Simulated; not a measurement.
## Monolayer Sc2CCl2: surface electronic structure

How far below the vacuum do the levels of monolayer Sc2CCl2 lie, and where along the normal do they sit?

Program: an electronic-structure code. Level of theory: DFT, PBEsol, plane-wave PAW, default files, scalar-relativistic. Results are calculated unless marked as measured.

### Step 1. Starting point

The structure is trigonal, space group P-3m1 (No. 164). The conventional cell has a = 3.444 Å, b = 3.444 Å, c = 10.071 Å, α = 90.00°, β = 90.00°, γ = 120.00°. Sc has 3 C at 2.34 Å and 3 Cl at 2.59 Å nearest. Nearest to Cl lie 3 Sc at 2.59 Å. Nearest to C lie 6 Sc at 2.34 Å. Farther neighbours and most contacts between anions are not listed.

### Step 2. The crystal that the slab is cut from

The crystal itself, as given and without relaxation, is the reference for what the surface changes.

input.yaml reads:

```yaml
crystal:
  lattice:
    - [3.4439292923, 0.0, 0.0]
    - [-1.7219646462, 2.982530256, 0.0]
    - [0.0, 0.0, 10.07121589]
  atoms:
    - { symbol: Sc, position: [0.3333333333, 0.6666666667, 0.37785797] }
    - { symbol: Sc, position: [0.6666666667, 0.3333333333, 0.62214203] }
    - { symbol: Cl, position: [0.3333333333, 0.6666666667, 0.78750444] }
    - { symbol: Cl, position: [0.6666666667, 0.3333333333, 0.21249556] }
    - { symbol: C, position: [0.0, 0.0, 0.5] }
kpoints:
  mp_grid: { grid: [12, 12, 4] }
scf:
  occupations: { method: fermi_dirac, width: 0.02 }
  n_extra_bands: 4
hamiltonian:
  xc: pbesol
  pseudopotentials: { kind: paw }
output:
  forces: true
  stress: true
```

On the command line:

```
$ dft run input.yaml --threads 2 --pin off --max-ram 4096MiB --backend cpu --events-out ev --progress --plain --runs-dir out
```

Numbers of over 12 decimals in the logs are rounded to 6 here.

Output:

```text
scf.n_extra_bands = 4 over 20 filled bands (N_el = 40.0): the run solves 24 bands
Engine: dft, aarch64-unknown-linux-gnu
Pseudopotentials: kind: paw
Pseudopotential: Sc, paw, valence charge 11, recommended cutoff 420 eV (normal), Sc.paw
Pseudopotential: Cl, paw, valence charge 7, recommended cutoff 420 eV (normal), Cl.paw
Pseudopotential: C, paw, valence charge 4, recommended cutoff 420 eV (normal), C.paw
Functional definition: PBEsol
  exchange = pbesol_x
  correlation = pbesol_c
Crystal: 5 atoms, lattice volume = 103.448 Å³
Basis set: ecut = 420 eV, 2025 PW (Γ), exchange–correlation on 48×48×144 points (8 copies of the dense FFT grid, shifted against one another)
Bands: 24, of which v1, the nominal top of the filled ones, is band 20 counted from 1 (19 counted from 0)
Symmetry: 12 space group operations
Space group: P-3m1 (ITA 164), of the structure as read, at distance tolerance 4.7e-5 Å
k-points: 69 of 576
Non-local potential: Sc, projectors of the file, l = 0: 3, l = 1: 2, l = 2: 3, l = 3: 1
Non-local potential: Cl, projectors of the file, l = 0: 2, l = 1: 2, l = 2: 2
Non-local potential: C, projectors of the file, l = 0: 2, l = 1: 2, l = 2: 1
PAW form: soft (Blöchl's): semilocal exchange-correlation on the pseudo side does not see the compensation charge
PAW frozen core: Sc, regenerated for the run's functional, and the local potential with it (the file was generated under x = pbe(κ = 0.804, μ = 0.219515), c = pbe(β = 0.066725))
PAW frozen core: Cl, regenerated for the run's functional, and the local potential with it (the file was generated under x = pbe(κ = 0.804, μ = 0.219515), c = pbe(β = 0.066725))
PAW frozen core: C, regenerated for the run's functional, and the local potential with it (the file was generated under x = pbe(κ = 0.804, μ = 0.219515), c = pbe(β = 0.066725))
PAW one-centre angular grid: Sc, 590 points (default); XC on 64 Gauss nodes
PAW one-centre angular grid: Cl, 110 points (default); XC on 64 Gauss nodes
PAW one-centre angular grid: C, 110 points (default); XC on 64 Gauss nodes
Initial density: superposition of atomic densities (neutral atoms: chi_scale 0, normalization atom), corrected by the library's trained network
Initial wavefunctions: pseudopotential atomic-orbital guess
Functional: x = pbesol(κ = 0.804, μ = 0.123457), c = pbesol(β = 0.046)
SCF iter   1: F=—  HF=-6599.059114 eV  |F-HF|=—  |Δ(HF+E_count)|=         —  Δρ=5.26e-3  dr2=7.67e-2  ethr=1.77e-3  ⟨swp⟩=5.8  Hψ=7670  notcnv=0
preconditioner: auto → Resta (q_TF=auto, 2.329 Å⁻¹)  ε∞=5.7  [insulator: Δε(μ)=0.767 eV  Ē_g=8.245 eV  σ=0.020 eV  W_gap=1.00  n_scr=24 (ndim 8)  ℏωp=17.9 eV  f_vac=0.169  D(μ)=0.00/eV (n_scr^D=0)  ε∞_Penn≈5.7]
SCF iter   2: F=—  HF=-6599.044110 eV  |F-HF|=—  |Δ(HF+E_count)|=   1.50e-2  Δρ=2.10e-3  dr2=1.12e-2  ethr=1.92e-4  ⟨swp⟩=2.9  Hψ=3028  notcnv=0
SCF iter   3: F=—  HF=-6599.042239 eV  |F-HF|=—  |Δ(HF+E_count)|=   1.87e-3  Δρ=9.21e-4  dr2=1.53e-3  ethr=2.79e-5  ⟨swp⟩=2.2  Hψ=2560  notcnv=0
SCF iter   4: F=—  HF=-6599.042048 eV  |F-HF|=—  |Δ(HF+E_count)|=   1.91e-4  Δρ=3.52e-4  dr2=3.14e-4  ethr=3.82e-6  ⟨swp⟩=2.0  Hψ=2349  notcnv=0
SCF iter   5: F=—  HF=-6599.042019 eV  |F-HF|=—  |Δ(HF+E_count)|=   2.94e-5  Δρ=1.16e-4  dr2=4.46e-5  ethr=7.86e-7  ⟨swp⟩=2.0  Hψ=2194  notcnv=0
SCF iter   6: F=—  HF=-6599.042027 eV  |F-HF|=—  |Δ(HF+E_count)|=   8.05e-6  Δρ=4.92e-5  dr2=6.73e-6  ethr=1.11e-7  ⟨swp⟩=2.0  Hψ=2139  notcnv=0
SCF iter   7: F=—  HF=-6599.042035 eV  |F-HF|=—  |Δ(HF+E_count)|=   8.57e-6  Δρ=1.27e-5  dr2=2.48e-7  ethr=1.68e-8  ⟨swp⟩=2.0  Hψ=2306  notcnv=0
SCF iter   8: F=-6599.042036 eV  HF=-6599.042036 eV  |F-HF|=1.07e-8  |Δ(HF+E_count)|=   6.73e-7  Δρ=2.74e-6  dr2=1.01e-8  ethr=2.50e-10  ⟨swp⟩=5.0  Hψ=6083  notcnv=0
SCF 1 converged in 8 iterations: F = -6599.042036 eV  dr2 = 1.01e-8
  greatest PAW one-centre occupation: 0.998 electrons in one spin orbital (limit 2), on the Sc atom at site 1 (counted from 0), in its partial waves of l = 0
SCF converged after 8 iterations
Free energy (F): -6599.042036 eV
Harris-Foulkes:  -6599.042036 eV  (|F-HF|=1.07e-8)
Internal energy: -6599.042036 eV  (E = F + TS)
E sigma→0 (E₀):  -6599.042036 eV
Fermi energy:    6.051906 eV
--- Per-component energies (eV) ---
  E_band       = -414.457437
  E_kinetic    = 932.421681
  E_local      = -4276.450341  (includes V_loc(G=0)·N_el)
  E_nonlocal   = 247.327441
  E_hartree    = 1737.197961
  E_xc         = -468.694701
  E_vxc        = -562.349776  (∫ρ·V_xc dr)
  E_paw        = -3240.667876  (= ΣΔE_a)
  E_vpaw       = -229.801839  (= ΣTr[D̂ρ^β])
  E_aug_tail   = 0.000212  (compensation charges beyond the density's cutoff)
  E_ewald      = -1530.612427
  E_core_change = 0.436015  (= ΣΔE_core)
  E_smearing   = -0.000000  (= −TS)
  E_closure    = -0.000000  (closes the sum)
  Σ components = -6599.042036   (vs F -6599.042036, Δ=0.00e0)
--- Forces (eV/Å), atoms counted from 1 ---
  atom   1  Sc     0.00000000    -0.00000000     0.04017314
  atom   2  Sc    -0.00000000     0.00000000    -0.04017314
  atom   3  Cl    -0.00000000    -0.00000000    -0.21837655
  atom   4  Cl    -0.00000000     0.00000000     0.21837655
  atom   5  C      0.00000000    -0.00000000     0.00000000
  max |Σ_I F_I| component: 2.78e-17 eV/Å
--- Stress (GPa, compression-positive) ---
       -2.851393      -0.000000       0.000000
       -0.000000      -2.851393      -0.000000
       -0.000000      -0.000000      -2.170888
  P = ⅓ Tr σ = -2.6246 GPa (-26.246 kbar)
```

It took 4.2 s on 2 threads of Arm Neoverse V2, shared host; peak memory 0.44 GiB; 7.7 s of CPU time.

The column dr2 measures how far the density is from self-consistency, as an energy; F and HF (Harris–Foulkes) agree once it is small.

This step gave:

```yaml
free_energy: -6599.0420 eV
fermi_energy: 6.052 eV
gap_by_band_count: 0.8202 eV
symmetry_operations: 12
pressure: -2.625 GPa
```

The largest force, 0.22 eV/Å, shows that the atoms would still move at this level, mesh and basis. At -2.6 GPa the cell is away from the equilibrium volume of this level: left free, it would shrink.

### Step 3. Relaxation

System of this step: Sc2CCl2. The cell holds 5 atoms: 2 Cl, 2 Sc and 1 C. Its edges and angles: a = 3.444 Å, b = 3.444 Å, c = 20.791 Å, α = 90.0°, β = 90.0°, γ = 120.0°. It derives from Sc2CCl2. How the cell was made: sheets cut from a layered crystal; 1 sheet. Regions: L1, 1 atom (1 Cl); L2, 1 atom (1 Sc); L3, 1 atom (1 C); in, 1 atom (1 Sc); rest, 1 atom (1 Cl). Vacuum lies along c.

The cut or typed positions aren't at rest, and spectra shift with geometry, so the relaxation comes first. A dispersion term is on.

input.yaml reads:

```yaml
crystal:
  lattice:
    - [3.443929292, 0.0, 0.0]
    - [-1.721964646, 2.982530256, 0.0]
    - [0.0, 0.0, 20.7910385691]
  atoms:
    - { symbol: Cl, position: [0.333333333, 0.666666667, 0.63926766] }
    - { symbol: Sc, position: [0.666666667, 0.333333333, 0.559165816] }
    - { symbol: C, position: [0.0, 0.0, 0.5] }
    - { symbol: Sc, position: [0.333333333, 0.666666667, 0.440834184] }
    - { symbol: Cl, position: [0.666666667, 0.333333333, 0.36073234] }
kpoints:
  mp_grid: { grid: [6, 6, 1] }
scf:
  occupations: { method: fermi_dirac, width: 0.02 }
  n_extra_bands: 8
hamiltonian:
  xc: pbesol
  pseudopotentials: { kind: paw }
  dispersion: d3bj
output:
  forces: true
  write_potential: true
  volumetric_format: []
relax:
  f_tol: 0.03
  max_steps: 45
  cell: { fix: [c, alpha, beta] }
```

Output:

```text
[...]
Crystal: 5 atoms, lattice volume = 213.558 Å³
Basis set: ecut = 420 eV, 4113 PW (Γ), exchange–correlation on 48×48×288 points (8 copies of the dense FFT grid, shifted against one another)
Bands: 28, of which v1, the nominal top of the filled ones, is band 20 counted from 1 (19 counted from 0)
Symmetry: 12 space group operations
[...]
k-points: 7 of 36
[...]
SCF iter   1: F=—  HF=-6600.068260 eV  |F-HF|=—  |Δ(HF+E_count)|=         —  Δρ=3.39e-3  dr2=7.79e-2  ethr=1.77e-3  ⟨swp⟩=7.4  Hψ=969  notcnv=0
[...]
SCF iter   9: F=-6600.053493 eV  HF=-6600.053493 eV  |F-HF|=1.25e-8  |Δ(HF+E_count)|=   2.49e-7  Δρ=2.53e-6  dr2=1.57e-8  ethr=2.50e-10  ⟨swp⟩=8.0  Hψ=1398  notcnv=0
SCF 1 converged in 9 iterations: F = -6600.053493 eV  dr2 = 1.57e-8
[...]
relax step   1: F+E_penalty+E_count = -6600.05349329 eV  Δ(F+E_penalty+E_count) = +0.000e0 eV  max|allowed force component| = 2.786e-1 eV/Å  Δτ_max = 0.0000 Å  P = -1.901 GPa  Ω = 213.558 Å³  fix = [c, alpha, beta]  reactions: c -1.423 GPa  (9 SCF iters, dr2 threshold 1.00e-7 eV, accepted)
Crystal: 5 atoms, lattice volume = 203.334 Å³
Basis set: ecut = 420 eV, 4017 PW (Γ), exchange–correlation on 48×48×288 points (8 copies of the dense FFT grid, shifted against one another)
[...]
iter 1 solved again at ethr=4.07e-4 eV; its pass at ethr=3.10e-3 eV (dr2=1.63e-1 eV) is discarded
[...]
SCF iter   8: F=-6600.115464 eV  HF=-6600.115464 eV  |F-HF|=3.57e-10  |Δ(HF+E_count)|=   1.16e-7  Δρ=3.41e-6  dr2=1.30e-8  ethr=1.25e-9  ⟨swp⟩=10.6  Hψ=1301  notcnv=0
SCF 2 converged in 8 iterations: F = -6600.115464 eV  dr2 = 1.30e-8
relax step   2: F+E_penalty+E_count = -6600.11546428 eV  Δ(F+E_penalty+E_count) = -6.197e-2 eV  max|allowed force component| = 2.058e-1 eV/Å  Δτ_max = 0.0254 Å  P = +0.505 GPa  Ω = 203.334 Å³  energy of the carried Pulay correction = +1.586e-3 eV  fix = [c, alpha, beta]  reactions: c +0.436 GPa  (8 SCF iters, dr2 threshold 5.00e-7 eV, accepted)
Crystal: 5 atoms, lattice volume = 204.568 Å³
Basis set: ecut = 420 eV, 4029 PW (Γ), exchange–correlation on 48×48×288 points (8 copies of the dense FFT grid, shifted against one another)
[...]
SCF iter   6: F=-6600.118080 eV  HF=-6600.118080 eV  |F-HF|=7.29e-8  |Δ(HF+E_count)|=   1.46e-8  Δρ=1.87e-5  dr2=2.77e-7  ethr=1.25e-9  ⟨swp⟩=9.1  Hψ=1458  notcnv=0
SCF 3 converged in 6 iterations: F = -6600.118080 eV  dr2 = 2.77e-7
relax step   3: F+E_penalty+E_count = -6600.11807991 eV  Δ(F+E_penalty+E_count) = -2.616e-3 eV  max|allowed force component| = 1.835e-1 eV/Å  Δτ_max = 0.0194 Å  P = -0.078 GPa  Ω = 204.568 Å³  energy of the carried Pulay correction = +1.391e-3 eV  fix = [c, alpha, beta]  reactions: c -0.366 GPa  (6 SCF iters, dr2 threshold 5.00e-7 eV, accepted)
[...]
relax step   4: F+E_penalty+E_count = -6600.11937016 eV  Δ(F+E_penalty+E_count) = -1.290e-3 eV  max|allowed force component| = 2.662e-2 eV/Å  Δτ_max = 0.0201 Å  P = -0.055 GPa  Ω = 205.987 Å³  energy of the carried Pulay correction = +1.167e-3 eV  fix = [c, alpha, beta]  reactions: c +0.123 GPa  (6 SCF iters, dr2 threshold 5.00e-7 eV, accepted)
[...]
relax step   5: F+E_penalty+E_count = -6600.11978647 eV  Δ(F+E_penalty+E_count) = -4.163e-4 eV  max|allowed force component| = 5.180e-2 eV/Å  Δτ_max = 0.0141 Å  P = -0.066 GPa  Ω = 205.143 Å³  energy of the carried Pulay correction = +1.300e-3 eV  fix = [c, alpha, beta]  reactions: c -0.130 GPa  (6 SCF iters, dr2 threshold 5.19e-8 eV, accepted)
[...]
relax step   6: F+E_penalty+E_count = -6600.12008494 eV  Δ(F+E_penalty+E_count) = -2.985e-4 eV  max|allowed force component| = 5.293e-4 eV/Å  Δτ_max = 0.0060 Å  P = -0.002 GPa  Ω = 205.190 Å³  energy of the carried Pulay correction = +1.293e-3 eV  fix = [c, alpha, beta]  reactions: c -0.005 GPa  (5 SCF iters, dr2 threshold 1.68e-7 eV, accepted)
[...]
SCF iter   1: F=—  HF=-6600.119015 eV  |F-HF|=—  |Δ(HF+E_count)|=         —  Δρ=4.87e-5  dr2=8.60e-7  ethr=1.11e-6  ⟨swp⟩=3.7  Hψ=1540  notcnv=0
eigensolver tolerance schedule: the retry pair's looser diagonalisation over-reported the residual by 513.15 of it (diagonalisation noise at 0.22 of the residual, at the tolerance the schedule requests for it); recorded, not acted on — ethr = c·dr2/N_el stays at c = 1.0e-1
[...]
SCF iter   2: F=—  HF=-6600.119034 eV  |F-HF|=—  |Δ(HF+E_count)|=   1.90e-5  Δρ=2.53e-5  dr2=5.98e-7  ethr=2.15e-9  ⟨swp⟩=3.0  Hψ=407  notcnv=0
[...]
SCF iter   7: F=-6600.119034 eV  HF=-6600.119034 eV  |F-HF|=9.09e-13  |Δ(HF+E_count)|=  9.91e-11  Δρ=1.30e-7  dr2=1.03e-11  ethr=1.00e-12  ⟨swp⟩=7.0  Hψ=907  notcnv=0
SCF 7 converged in 7 iterations: F = -6600.119034 eV  dr2 = 1.03e-11
relax step   7: F+E_penalty+E_count = -6600.11903417 eV  Δ(F+E_penalty+E_count) = +1.051e-3 eV  max|allowed force component| = 5.127e-4 eV/Å  Δτ_max = 0.0000 Å  P = -0.009 GPa  Ω = 205.190 Å³  fix = [c, alpha, beta]  reactions: c -0.008 GPa  stress off target by 8.89e-3 GPa on what of the cell is left free  SCF on the basis re-selected at this cell (its energy is not comparable with the rows above)  (7 SCF iters)
basis re-selected at this cell: Δ(F+E_penalty+E_count) = +1.051e-3 eV, ΔP = -0.007 GPa vs the last step (what re-selecting the basis moved, of the pressure what is left beyond the Pulay correction that the steps carried, after the strain that the cell walked since its last selection, with what the two solves' SCF thresholds leave and, on support functions, any second-order correction that the steps lacked; it is no m [...]
WARN: The output density's exchange-correlation potential varies sharply where the density is thin. Do not read a vacuum level from v_tot or v_xc, or from such a field of the output density. On a cell that repeats whose density bears no net charge and no dipole along the vacuum's axis use v_es (v_loc + v_h of the components); under efield.dipole_correction with no amplitude use v_es + v_field, which holds any externa [...]
SCF converged after 7 iterations
Free energy (F): -6600.119034 eV
[...]
Internal energy: -6600.119034 eV  (E = F + TS)
E sigma→0 (E₀):  -6600.119034 eV
Fermi energy:    0.286886 eV
[...]
--- Forces (eV/Å), atoms counted from 1 ---
  atom   1  Cl     0.00000000     0.00000000    -0.00004135
  atom   2  Sc     0.00000000    -0.00000000     0.00051266
  atom   3  C      0.00000000     0.00000000     0.00000000
  atom   4  Sc     0.00000000     0.00000000    -0.00051266
  atom   5  Cl     0.00000000    -0.00000000     0.00004135
  max |Σ_I F_I| component: 6.78e-32 eV/Å
--- Stress (GPa, compression-positive) ---
       -0.008890       0.000000       0.000000
       -0.000000      -0.008890      -0.000000
        0.000000      -0.000000      -0.008138
  P = ⅓ Tr σ = -0.0086 GPa (-0.086 kbar)
--- Band table (eV; the first three rows and the last of 7) ---
  k-point 0: bands = [... 16 lower, -2.3387, -1.0897, -0.0805, -0.0805, 2.4336, 2.4336, 2.6485, 3.9081, ... 4 higher]
  k-point 1: bands = [... 16 lower, -2.5023, -0.9994, -0.8076, -0.2718, 1.8842, 2.8758, 2.9498, 3.7635, ... 4 higher]
  k-point 2: bands = [... 16 lower, -2.8091, -1.5789, -0.9463, -0.3845, 1.0164, 3.6306, 3.7680, 3.8920, ... 4 higher]
  k-point 6: bands = [... 16 lower, -3.6316, -1.6535, -1.6535, -0.7179, 2.9356, 3.3100, 3.3100, 4.3277, ... 4 higher]
--- Relaxed structure (6 steps of the walk, 6 accepted, 1 SCFs on fresh bases) ---
  F+E_penalty+E_count = -6600.11903417 eV   max|allowed force component| = 5.127e-4 eV/Å   (the final SCF, on the basis selected at the relaxed cell)
  cell:  # Å, volume = 205.1904 Å³
    - [3.375788, 0, 0]
    - [-1.687894, 2.923518, 0]
    - [0, 0, 20.7910385691]
  atoms:
    - { symbol: Cl, position: [0.333333, 0.666667, 0.638229] }
    - { symbol: Sc, position: [0.666667, 0.333333, 0.558667] }
    - { symbol: C, position: [0, 0, 0.5] }
    - { symbol: Sc, position: [0.333333, 0.666667, 0.441333] }
    - { symbol: Cl, position: [0.666667, 0.333333, 0.361771] }
```

Run time: 8.5 s. Hardware: 2 threads; peak memory 0.47 GiB; 16 s of CPU time.

Relaxation path:

```tsv
step	energy less that of the first step (eV)	largest force component (eV/Å)	pressure (GPa)	volume (Å³)
1	0.0000	0.2786	-1.90	213.56
2	-0.0620	0.2057	0.51	203.33
3	-0.0646	0.1835	-0.08	204.57
4	-0.0659	0.0266	-0.06	205.99
5	-0.0663	0.0518	-0.07	205.14
6	-0.0666	0.0005	0.00	205.19
7*	-0.0655	0.0005	-0.01	205.19
```

Relaxation steps marked * repeat the geometry before them on a plane-wave basis chosen anew for their cell, so energy and pressure can jump there.

Forces are held to the 12 operations that the run works with; a distortion that breaks them can't arise in this run.

```tsv
cell as run	before	after	change
a (Å)	3.444	3.376	-2.0 %
b (Å)	3.444	3.376	-2.0 %
```

The atoms that moved most (Å, along periodic axes as changes of fractional coordinates times the final cell, across vacuum about the mean position):

```tsv
atom	dx	dy	dz	length
Cl1	0.000	0.000	-0.022	0.022
Cl5	0.000	0.000	0.022	0.022
Sc2	0.000	0.000	-0.010	0.010
Sc4	0.000	0.000	0.010	0.010
```

The relaxed structure:

```xyz
5
Lattice="3.3758 0.0000 0.0000 -1.6879 2.9235 0.0000 0.0000 0.0000 20.7910" Properties=species:S:1:pos:R:3
Cl    0.0000    1.9490   13.2694
Sc    1.6879    0.9745   11.6153
C     0.0000    0.0000   10.3955
Sc    0.0000    1.9490    9.1758
Cl    1.6879    0.9745    7.5216
```

A gap read on the k-mesh alone can miss the band edges.

This step gave:

```
free energy                                                         : -6600.1190 eV
Fermi energy                                                        : 0.2869 eV
pressure                                                            : -0.008639 GPa
gap on the k-mesh                                                   : 0.7429 eV
ionisation potential, upper face                                    : 5.871 eV
upper vacuum level less the lowest empty level (Kohn–Sham affinity) : 5.128 eV
ionisation potential, lower face                                    : 5.871 eV
```

The relaxation ends with a largest force component of 5.1e-4 eV/Å.

[end of part 1 of 3]

[Logs are printed without paths, hosts, clocks, repeated set-up lines and the standing remarks that a program may print on its own settings, such as how far it seeks lower states.]

[Hosts, paths, dates, database ids (printed as entryN), source tags and the programs' standing remarks are cut or masked in the printed files.]

[Maps of the electrostatic potential energy from the program leave out the sawtooth potential of an applied field or a dipole correction, so their vacuum need not be flat; work functions include it.]
